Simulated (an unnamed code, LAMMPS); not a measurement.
# Rapidly quenched Mg69Si31 (at. %) (114 atoms): cost and accuracy of settings

Aim: see how far forces, energy and pressure of rapidly quenched Mg69Si31 (at. %) (114 atoms) move when the settings change, and what each change costs. A setting counts as converged where the r.m.s. difference of forces stays under 1 % of the r.m.s. force.

Main program and level: unnamed code; Kohn-Sham DFT, PBE, PAW (set soft_2), plane waves.

## 1. The structure

The cell holds 114 atoms: 79 Mg and 35 Si. Cell: a = 13.597 Å, b = 13.597 Å, c = 13.597 Å, α = 90.0°, β = 90.0°, γ = 90.0°. 114 atoms (79 Mg, 35 Si) placed at random at 1.8 g/cm³, melted at 2000 K for 10 ps at fixed volume with the MEAM Al-Si-Mg-Cu-Fe potential (Jelinek et al., Phys. Rev. B 85, 245102 (2012)). Quenched from 2000 K to 300 K at 6 K/ps and zero pressure, held 5 ps.

Limits known from the start: The quench rate of 6 K/ps far exceeds what a furnace or splat quench reaches, so expect more defects and frozen-in strain than in a real sample. The network of bonds at the start is that of the classical potential that made the cell, and needn't be the one that DFT or experiment would give. Only the Γ point is sampled, in a cell whose shortest periodic width is 14 Å.

## 2. The classical run that made the cell

A classical potential supplies the starting structure, since it reaches far longer times than DFT.

This step: classical MD, MEAM Al-Si-Mg-Cu-Fe potential (Jelinek et al., Phys. Rev. B 85, 245102 (2012)) (LAMMPS 22 Jul 2025 - Update 4).

Input file in.lmp:

```
# melt-quench of Mg79Si35
units metal
atom_style atomic
boundary p p p
region box block 0 13.8820 0 13.8820 0 13.8820
create_box 2 box
mass 1 24.3050   # Mg
mass 2 28.0850   # Si
create_atoms 1 random 79 296728 NULL overlap 2.06 maxtry 2000
create_atoms 2 random 35 296735 NULL overlap 2.06 maxtry 2000
pair_style meam
pair_coeff * * library.meam AlS SiS MgS CuS FeS AlSiMgCuFe.meam MgS SiS
neigh_modify delay 0 every 1 check yes
thermo_style custom step time temp pe press density
thermo_modify norm yes
timestep 0.002
thermo 100
min_style cg
minimize 1e-4 1e-4 200 2000
reset_timestep 0
velocity all create 2000 296729 mom yes dist gaussian
fix lim all nve/limit 0.05
fix lan all langevin 2000 2000 0.2 296730 zero yes
thermo 500
run 1000 post no
unfix lim
unfix lan
thermo 833
fix md all nvt temp 2000 2000 0.2
run 5000 post no
unfix md
thermo 14166
fix md all npt temp 2000 300 0.2 iso 0 0 2
run 141667 post no
unfix md
thermo 1250
fix md all npt temp 300 300 0.2 iso 0 0 2
run 2500 post no
unfix md
write_dump all custom glass.dump id type xs ys zs modify sort id
```

Started as:

```
$ lmp -in in.lmp -log none -nocite
```

Numbers of over 12 decimals in the logs are rounded to 6 here.

Output:

```text
LAMMPS (22 Jul 2025 - Update 4)
Created orthogonal box = (0 0 0) to (13.882 13.882 13.882)
Created 79 atoms
Created 35 atoms
   Step          Time           Temp          PotEng         Press         Density
         0   0              0             -1.1800217      172684         1.8020037
        61   0.122          0             -2.2181688      6473.6596      1.8020037
Minimization stats:
  Stopping criterion = energy tolerance
  Energy initial, next-to-last, final =
     -1.18002168984148  -2.21798293280451  -2.21816884747011
  Force two-norm initial, final = 61.655926 2.2883594
[... 14 lines left out ...]
[... 1 line left out ...]
   Step          Time           Temp          PotEng         Press         Density
[... 12 lines left out ...]
   Step          Time           Temp          PotEng         Press         Density
    147667   295.334        295.0436      -2.3656198     -2361.5484      1.886887
    148750   297.5          351.30727     -2.3596551     -2372.2805      1.8858791
    150000   300            367.36091     -2.3673876     -895.65942      1.9012365
    150167   300.334        315.43605     -2.3647095      887.11563      1.9176823
```

## 3. Plane-wave single point

The first run fixes the reference, at a cutoff of 420 eV.

Input file input.yaml:

```yaml
crystal:
  lattice:
    - [13.59706, 0.0, 0.0]
    - [0.0, 13.59706, 0.0]
    - [0.0, 0.0, 13.59706]
  atoms:
    - { symbol: Mg, position: [0.38865, 0.70512, 0.34919] }
    - { symbol: Mg, position: [0.22166, 0.47339, 0.53206] }
    - { symbol: Mg, position: [0.00903, 0.51271, 0.6174] }
    - { symbol: Mg, position: [0.51994, 0.04427, 0.85564] }
    - { symbol: Mg, position: [0.04136, 0.10748, 0.22857] }
    - { symbol: Mg, position: [0.74561, 0.75709, 0.38798] }
    - { symbol: Mg, position: [0.26172, 0.80642, 0.79528] }
    - { symbol: Mg, position: [0.97464, 0.56978, 0.39601] }
    - { symbol: Mg, position: [0.48436, 0.81066, 0.7943] }
    - { symbol: Mg, position: [0.12652, 0.30747, 0.59471] }
    - { symbol: Mg, position: [0.80491, 0.47591, 0.50606] }
    - { symbol: Mg, position: [0.86803, 0.55829, 0.83511] }
    - { symbol: Mg, position: [0.91422, 0.13075, 0.88172] }
    - { symbol: Mg, position: [0.94428, 0.90135, 0.83237] }
    - { symbol: Mg, position: [0.12382, 0.80832, 0.33347] }
    - { symbol: Mg, position: [0.32698, 0.79649, 0.02541] }
    - { symbol: Mg, position: [0.74179, 0.13118, 0.9872] }
    - { symbol: Mg, position: [0.38782, 0.03887, 0.06118] }
    - { symbol: Mg, position: [0.99072, 0.84877, 0.13915] }
    - { symbol: Mg, position: [0.74846, 0.55893, 0.26721] }
    - { symbol: Mg, position: [0.49074, 0.29677, 0.23395] }
    - { symbol: Mg, position: [0.99231, 0.73486, 0.67793] }
    - { symbol: Mg, position: [0.45006, 0.86691, 0.21221] }
    - { symbol: Mg, position: [0.02002, 0.19833, 0.41985] }
    - { symbol: Mg, position: [0.33658, 0.3137, 0.05112] }
    - { symbol: Mg, position: [0.71449, 0.88236, 0.89848] }
    - { symbol: Mg, position: [0.53967, 0.99305, 0.63602] }
    - { symbol: Mg, position: [0.56609, 0.22044, 0.71879] }
    - { symbol: Mg, position: [0.50271, 0.61242, 0.65777] }
    - { symbol: Mg, position: [0.66139, 0.90511, 0.28206] }
    - { symbol: Mg, position: [0.42112, 0.83829, 0.52417] }
    - { symbol: Mg, position: [0.19094, 0.56964, 0.32818] }
    - { symbol: Mg, position: [0.92078, 0.33226, 0.86302] }
    - { symbol: Mg, position: [0.82645, 0.02201, 0.19563] }
    - { symbol: Mg, position: [0.59457, 0.4392, 0.52725] }
    - { symbol: Mg, position: [0.06698, 0.04509, 0.00359] }
    - { symbol: Mg, position: [0.16968, 0.99862, 0.79315] }
    - { symbol: Mg, position: [0.34092, 0.09283, 0.29153] }
    - { symbol: Mg, position: [0.36301, 0.627, 0.15672] }
    - { symbol: Mg, position: [0.77021, 0.30329, 0.68399] }
    - { symbol: Mg, position: [0.72826, 0.24439, 0.19713] }
    - { symbol: Mg, position: [0.96237, 0.7124, 0.9556] }
    - { symbol: Mg, position: [0.55139, 0.23074, 0.47925] }
    - { symbol: Mg, position: [0.20279, 0.92351, 0.15385] }
    - { symbol: Mg, position: [0.36107, 0.36414, 0.39839] }
    - { symbol: Mg, position: [0.67525, 0.77961, 0.60541] }
    - { symbol: Mg, position: [0.38298, 0.26404, 0.6077] }
    - { symbol: Mg, position: [0.85072, 0.40249, 0.10252] }
    - { symbol: Mg, position: [0.51142, 0.02285, 0.40718] }
    - { symbol: Mg, position: [0.22852, 0.30778, 0.25415] }
    - { symbol: Mg, position: [0.31917, 0.05023, 0.52453] }
    - { symbol: Mg, position: [0.88409, 0.03392, 0.48996] }
    - { symbol: Mg, position: [0.59182, 0.63262, 0.08943] }
    - { symbol: Mg, position: [0.48039, 0.41727, 0.74786] }
    - { symbol: Mg, position: [0.48823, 0.43058, 0.98659] }
    - { symbol: Mg, position: [0.29594, 0.67599, 0.59825] }
    - { symbol: Mg, position: [0.7716, 0.95643, 0.68258] }
    - { symbol: Mg, position: [0.71469, 0.55346, 0.69178] }
    - { symbol: Mg, position: [0.64963, 0.65247, 0.8845] }
    - { symbol: Mg, position: [0.17369, 0.48882, 0.11064] }
    - { symbol: Mg, position: [0.91759, 0.15567, 0.67039] }
    - { symbol: Mg, position: [0.10178, 0.4419, 0.80416] }
    - { symbol: Mg, position: [0.09623, 0.28879, 0.9903] }
    - { symbol: Mg, position: [0.55582, 0.22583, 0.04445] }
    - { symbol: Mg, position: [0.1232, 0.10455, 0.59234] }
    - { symbol: Mg, position: [0.9831, 0.59061, 0.16675] }
    - { symbol: Mg, position: [0.40894, 0.61802, 0.87032] }
    - { symbol: Mg, position: [0.70531, 0.40213, 0.93072] }
    - { symbol: Mg, position: [0.52728, 0.51815, 0.3165] }
    - { symbol: Mg, position: [0.94856, 0.82612, 0.48] }
    - { symbol: Mg, position: [0.25644, 0.14618, 0.90962] }
    - { symbol: Mg, position: [0.87747, 0.33526, 0.355] }
    - { symbol: Mg, position: [0.26882, 0.30911, 0.77553] }
    - { symbol: Mg, position: [0.1654, 0.86545, 0.55235] }
    - { symbol: Mg, position: [0.71348, 0.13113, 0.37662] }
    - { symbol: Mg, position: [0.77413, 0.79307, 0.13121] }
    - { symbol: Mg, position: [0.0326, 0.31916, 0.1952] }
    - { symbol: Mg, position: [0.60389, 0.9546, 0.07601] }
    [... 30 atom lines left out ...]
    - { symbol: Si, position: [0.29802, 0.5177, 0.71949] }
    - { symbol: Si, position: [0.3578, 0.94416, 0.88363] }
    - { symbol: Si, position: [0.63204, 0.42583, 0.14339] }
    - { symbol: Si, position: [0.84904, 0.66618, 0.56042] }
    - { symbol: Si, position: [0.92173, 0.19258, 0.07237] }
    - { symbol: Si, position: [0.0958, 0.38672, 0.39273] }
kpoints:
  mp_grid: { grid: [1, 1, 1] }
hamiltonian:
  xc: pbe
scf:
  occupations: { method: gaussian, width: 0.025 }
output:
  forces: true
  stress: true
  populations: true
  dos:
    method: { smearing: { sigma: 0.15 } }
    de: 0.1
    projected: { site_lists: { Mg: [Mg], Si: [Si] } }
  eigenvalues: true
  write_density: true
  write_potential: true
  volumetric_format: npy
  elf: true
```

Started as:

```
$ dft run input.yaml --threads 4 --pin off --max-ram 8192MiB --backend cpu --events-out ev --progress --plain --runs-dir out
```

Output:

```text
Engine: dft, aarch64-unknown-linux-gnu
Pseudopotentials: kind: paw
Pseudopotential: Mg, paw, valence charge 10, recommended cutoff 420 eV (normal), Mg.paw
Pseudopotential: Si, paw, valence charge 4, recommended cutoff 420 eV (normal), Si.paw
Functional definition: PBE
  parameter kappa = 0.804
  parameter beta = 0.066725
  exchange = pbe_x(kappa = kappa, mu = beta*pi^2/3)
  correlation = pbe_c(beta = beta)
Crystal: 114 atoms, lattice volume = 2513.825 Å³
Basis set: ecut = 420 eV, 49173 PW (Γ), exchange–correlation on 192×192×192 points (8 copies of the dense FFT grid, shifted against one another)
Bands: 579, of which v1, the nominal top of the filled ones, is band 465 counted from 1 (464 counted from 0)
Symmetry: 1 space group operations
Space group: P1 (ITA 1), of the structure as read, at distance tolerance 1.4e-4 Å
k-points: 1
Non-local potential: Mg, projectors of the file, l = 0: 3, l = 1: 2, l = 2: 1
Non-local potential: Si, projectors of the file, l = 0: 2, l = 1: 2, l = 2: 2
PAW form: soft (Blöchl's): semilocal exchange-correlation on the pseudo side does not see the compensation charge
PAW one-centre angular grid: Mg, 110 points (default); XC on 64 Gauss nodes
PAW one-centre angular grid: Si, 110 points (default); XC on 64 Gauss nodes
Initial density: superposition of atomic densities (neutral atoms: chi_scale 0, normalization atom), corrected by the library's trained network
Initial wavefunctions: pseudopotential atomic-orbital guess
Functional: x = pbe(κ = 0.804, μ = 0.219515), c = pbe(β = 0.066725)
SCF iter   1: F=—  HF=-174214.053551 eV  |F-HF|=—  |Δ(HF+E_count)|=         —  Δρ=3.27e-3  dr2=1.44e0  ethr=1.77e-3  ⟨swp⟩=6.0  Hψ=2140  notcnv=0  defer=60
preconditioner: auto → Resta (q_TF=auto, 2.312 Å⁻¹)  ε∞=5.9  [insulator: Δε(μ)=0.045 eV  Ē_g=5.790 eV  σ=0.025 eV  W_gap=0.80  n_scr=514 (ndim 8)  ℏωp=12.8 eV  f_vac=0.000  D(μ)=40.65/eV (n_scr^D=202)  ε∞_Penn≈5.9]
SCF iter   2: F=—  HF=-174213.905836 eV  |F-HF|=—  |Δ(HF+E_count)|=   1.48e-1  Δρ=1.90e-3  dr2=5.73e-1  ethr=1.55e-4  ⟨swp⟩=2.0  Hψ=676  notcnv=0  defer=102
preconditioner: auto → Kerker (q_TF=auto, 2.312 Å⁻¹)  [metal: Δε(μ)=0.020 eV  Ē_g=5.784 eV  σ=0.025 eV  W_gap=0.43  n_scr=514 (ndim 8)  ℏωp=12.8 eV  f_vac=0.000  D(μ)=77.40/eV (n_scr^D=586)]
SCF iter   3: F=—  HF=-174213.873060 eV  |F-HF|=—  |Δ(HF+E_count)|=   3.28e-2  Δρ=1.21e-3  dr2=1.62e-1  ethr=6.16e-5  ⟨swp⟩=2.0  Hψ=479  notcnv=0  defer=102
SCF iter   4: F=—  HF=-174213.851449 eV  |F-HF|=—  |Δ(HF+E_count)|=   2.16e-2  Δρ=2.32e-4  dr2=8.48e-3  ethr=1.74e-5  ⟨swp⟩=2.0  Hψ=603  notcnv=0  defer=102
SCF iter   5: F=—  HF=-174213.850686 eV  |F-HF|=—  |Δ(HF+E_count)|=   7.63e-4  Δρ=8.17e-5  dr2=4.82e-4  ethr=9.12e-7  ⟨swp⟩=2.0  Hψ=544  notcnv=0  defer=102
SCF iter   6: F=—  HF=-174213.850654 eV  |F-HF|=—  |Δ(HF+E_count)|=   3.19e-5  Δρ=2.19e-5  dr2=3.77e-5  ethr=5.18e-8  ⟨swp⟩=2.0  Hψ=620  notcnv=0  defer=102
SCF iter   7: F=—  HF=-174213.850951 eV  |F-HF|=—  |Δ(HF+E_count)|=   2.97e-4  Δρ=7.55e-6  dr2=4.73e-6  ethr=4.05e-9  ⟨swp⟩=2.0  Hψ=1000  notcnv=0  defer=102
SCF iter   8: F=—  HF=-174213.850951 eV  |F-HF|=—  |Δ(HF+E_count)|=   2.62e-7  Δρ=2.45e-6  dr2=3.78e-7  ethr=5.08e-10  ⟨swp⟩=2.0  Hψ=898  notcnv=0  defer=102
SCF iter   9: F=-174213.850951 eV  HF=-174213.850951 eV  |F-HF|=2.82e-8  |Δ(HF+E_count)|=   3.34e-8  Δρ=9.45e-7  dr2=5.55e-8  ethr=1.08e-11  ⟨swp⟩=16.0  Hψ=4141  notcnv=0
SCF 1 converged in 9 iterations: F = -174213.850951 eV  dr2 = 5.55e-8
  greatest PAW one-centre occupation: 1.000 electrons in one spin orbital (limit 2), on the Mg atom at site 29 (counted from 0), in its partial waves of l = 0
SCF converged after 9 iterations
Free energy (F): -174213.850951 eV
Harris-Foulkes:  -174213.850951 eV  (|F-HF|=2.82e-8)
Internal energy: -174213.826230 eV  (E = F + TS)
E sigma→0 (E₀):  -174213.838591 eV
Entropy (-TS):   -0.024721 eV (-0.217 meV/atom)
Fermi energy:    5.810575 eV
--- Per-component energies (eV) ---
  E_band       = -28012.235655
  E_kinetic    = 7247.833147
  E_local      = -134536.148562  (includes V_loc(G=0)·N_el)
  E_nonlocal   = 8459.080935
  E_hartree    = 48816.466862
  E_xc         = -4154.801856
  E_vxc        = -4501.806075  (∫ρ·V_xc dr)
  E_paw        = -41043.157509  (= ΣΔE_a)
  E_vpaw       = -2314.122240  (= ΣTr[D̂ρ^β])
  E_aug_tail   = 0.000010  (compensation charges beyond the density's cutoff)
  E_ewald      = -59003.099258
  E_smearing   = -0.024721  (= −TS)
  E_closure    = 0.000000  (closes the sum)
  Σ components = -174213.850951   (vs F -174213.850951, Δ=0.00e0)
--- Forces (eV/Å), atoms counted from 1 ---
  atom   1  Mg     0.09626449    -0.11735234     0.69586495
  atom   2  Mg     0.19079909     0.48410890    -0.03312642
  atom   3  Mg    -0.35710469     0.07880225    -0.27488438
  atom   4  Mg     0.57155928     0.32368340     0.15142036
  atom   5  Mg     0.33621270    -0.01510057    -0.74683273
  atom   6  Mg     0.37510362    -0.53833803     0.61723610
  atom   7  Mg    -0.35641845    -0.81797933     0.00602090
  atom   8  Mg    -0.10960244     0.20159664     0.04262156
  atom   9  Mg     0.48188431     0.23133067    -0.06051973
  atom  10  Mg    -0.33164665     0.04765653     0.26648702
  atom  11  Mg     0.08984414    -0.02560981    -0.09260538
  atom  12  Mg     0.02460238     0.04620328     0.02641616
  atom  13  Mg     0.10258523    -0.75518285    -0.13172870
  atom  14  Mg     0.03937026    -0.10716283     0.42826928
[...]
atom 113  Si    -0.35316994     0.23716358     0.32413570
  atom 114  Si     0.07346594     0.30829752     0.06608773
  max |Σ_I F_I| component: 3.06e-5 eV/Å
--- Stress (GPa, compression-positive) ---
       -1.483295       0.233747      -0.158750
        0.233747      -2.084684      -0.153545
       -0.158750      -0.153545      -1.545715
  P = ⅓ Tr σ = -1.7046 GPa (-17.046 kbar)
--- Band table (eV) ---
  k-point 0: bands = ["-70.7161", "-70.6289", "-70.5682", "-70.5528", [... 563 levels ...], "9.5503", "9.5946", "9.6243", "9.6432", "9.6846", "9.7169", "9.8207", "9.8436", "9.8571", "9.9045", "9.9542", "9.9876"]
--- Löwdin populations: 114 sites ---
  site symbol       q [e]
     0     Mg      8.9603
     1     Mg      8.9094
     2     Mg      8.9752
[...]
113     Si      5.4801
  spilling = 0.024934 (of n_electrons = 930.000000)
```

It took 2.4 min on 4 threads of Arm Neoverse N1, shared host; peak memory 3.6 GiB.

In the SCF lines HF is the Harris–Foulkes energy and dr2 the Hartree energy of the density residual, in eV; the loop may stop once dr2 is under the threshold and the program's other checks hold. Hψ counts applications of the Hamiltonian.

Numbers from this run:

* free energy: -174213.8510 eV
* free energy per atom: -1528.1917 eV/atom
* SCF cycles: 9
* pressure: -1.705 GPa
* r.m.s. force component: 0.3563 eV/Å
* longest force: 1.469 eV/Å
* Fermi energy: 5.811 eV
* levels partly filled by over 2 per cent: 2
* spilling of the projection: 0.02493

The r.m.s. force component of 0.36 eV/Å and the pressure of -1.7 GPa set the scale for the differences below.

## 4. Accuracy high

The program's preset is set to high. The cutoff stays at 420 eV, so this doesn't test the plane-wave basis.

input.yaml: that of step 3 with these lines changed.

```diff
@@ -22,5 +22,2 @@
   eigenvalues: true
-  write_density: true
-  write_potential: true
-  volumetric_format: npy
-  elf: true
+accuracy: high
```

Output:

```text
[...]
Crystal: 114 atoms, lattice volume = 2513.825 Å³
Basis set: ecut = 420 eV, 49173 PW (Γ), exchange–correlation on 216×216×216 points (8 copies of the dense FFT grid, shifted against one another)
Bands: 579, of which v1, the nominal top of the filled ones, is band 465 counted from 1 (464 counted from 0)
Symmetry: 1 space group operations
[...]
k-points: 1
[...]
SCF iter   1: F=—  HF=-174214.053523 eV  |F-HF|=—  |Δ(HF+E_count)|=         —  Δρ=3.27e-3  dr2=1.44e0  ethr=1.77e-3  ⟨swp⟩=6.0  Hψ=2140  notcnv=0  defer=60
[...]
SCF iter  10: F=—  HF=-174213.850951 eV  |F-HF|=—  |Δ(HF+E_count)|=   5.85e-9  Δρ=3.03e-7  dr2=6.83e-9  ethr=5.91e-12  ⟨swp⟩=2.0  Hψ=944  notcnv=0
SCF iter  11: F=-174213.850951 eV  HF=-174213.850951 eV  |F-HF|=4.37e-10  |Δ(HF+E_count)|=  5.82e-10  Δρ=1.07e-7  dr2=8.62e-10  ethr=1.00e-12  ⟨swp⟩=4.0  Hψ=1590  notcnv=0
SCF 1 converged in 11 iterations: F = -174213.850951 eV  dr2 = 8.62e-10
[...]
SCF converged after 11 iterations
Free energy (F): -174213.850951 eV
[...]
Internal energy: -174213.826230 eV  (E = F + TS)
E sigma→0 (E₀):  -174213.838590 eV
Entropy (-TS):   -0.024721 eV (-0.217 meV/atom)
Fermi energy:    5.810575 eV
[...]
Σ components = -174213.850951   (vs F -174213.850951, Δ=0.00e0)
--- Forces (eV/Å), atoms counted from 1 ---
  atom   1  Mg     0.09626986    -0.11736266     0.69586674
  atom   2  Mg     0.19080657     0.48411321    -0.03313059
  atom   3  Mg    -0.35710442     0.07880143    -0.27488638
  atom   4  Mg     0.57155493     0.32368098     0.15141966
[...]
atom 114  Si     0.07346081     0.30829464     0.06608958
  max |Σ_I F_I| component: 3.09e-6 eV/Å
--- Stress (GPa, compression-positive) ---
       -1.483294       0.233742      -0.158750
        0.233742      -2.084679      -0.153549
       -0.158750      -0.153549      -1.545720
  P = ⅓ Tr σ = -1.7046 GPa (-17.046 kbar)
--- Band table (eV) ---
[...]
--- Löwdin populations: 114 sites ---
  site symbol       q [e]
     0     Mg      8.9603
     1     Mg      8.9094
     2     Mg      8.9752
[...]
113     Si      5.4801
  spilling = 0.024934 (of n_electrons = 930.000000)
```

The job ended after 2.5 min (4 threads; peak memory 3.8 GiB; 8.4 min of CPU time).

Forces differ from the reference by 0.005 meV/Å r.m.s., 0.0014 % of their size, well within a tolerance of 1 %.

(Continued in part 2 of 2.)

[Logs are printed without paths, hosts, clocks, repeated set-up lines and the standing remarks that a program may print on its own settings, such as how far it seeks lower states.]

[Hosts, paths, dates, database ids (printed as entryN), source tags and the programs' standing remarks are cut or masked in the printed files.]
